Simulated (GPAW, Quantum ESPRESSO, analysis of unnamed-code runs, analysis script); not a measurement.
# Calculated records

### Na_Al in Al2O3 (R-3c): levels and formation energies (GPAW)

The cell holds 80 atoms: 31 Al, 1 Na and 48 O. Cell: a = 10.292 Å, b = 10.292 Å, c = 10.292 Å, α = 55.4°, β = 55.4°, γ = 55.4°. It derives from Al2O3 (space group R-3c). Nearest the centre at fractional (0.426, 0.426, 0.426): Na2 at 0.18 Å, O18 at 2.11 Å, O47 at 2.11 Å, O25 at 2.11 Å, O49 at 2.13 Å, O20 at 2.13 Å, O26 at 2.13 Å, Al1 at 2.57 Å.

- method: GPAW plane-wave PAW DFT, PBEsol; relaxation of all atoms of a defect supercell (and 2 further levels or steps)
- program: GPAW 26.7.0 and analysis script
- settings of one run: k points one point (1/4, 1/4, 1/4), mode pw, nbands 203, convergence density: 1e-05, forces: 0.001, cutoff 550 eV, ecut scale 550, cell from relaxed with Quantum ESPRESSO at this level in an earlier run
- cost: 4 runs, 59 min in all on 4 MPI ranks of Arm Neoverse V2, shared host (the runs of this entry)
- notes: What this leaves open: one k-point off the zone centre stands for the whole zone; PBEsol makes the gap too small and tends to spread out bound carriers.
- gap of the host: 5.98 eV
- level (0/minus 1): 0.62 eV above the valence top
- level (minus 1/minus 2): 1.06 eV above the valence top
- formation energy at charge 0, Fermi level at the valence top, the exchanged atoms from their elements: 8.81 eV
- formation energy at charge minus 1, Fermi level at the valence top, the exchanged atoms from their elements: 9.43 eV
- formation energy at charge minus 2, Fermi level at the valence top, the exchanged atoms from their elements: 10.49 eV

With GPAW, Na_Al has (0/−1) at 0.62 and (−1/−2) at 1.06 eV above the valence top, in a gap of 5.98 eV (charges −2 to 0 were run). The largest correction, 1.199 eV at charge −2, is 0.908 eV from the point charge and 0.290 eV from the shift.

[Hosts, paths, dates, database ids (printed as entryN), source tags and the programs' standing remarks are cut or masked in the printed files.]

[This study's Quantum ESPRESSO runs used version 7.5.]
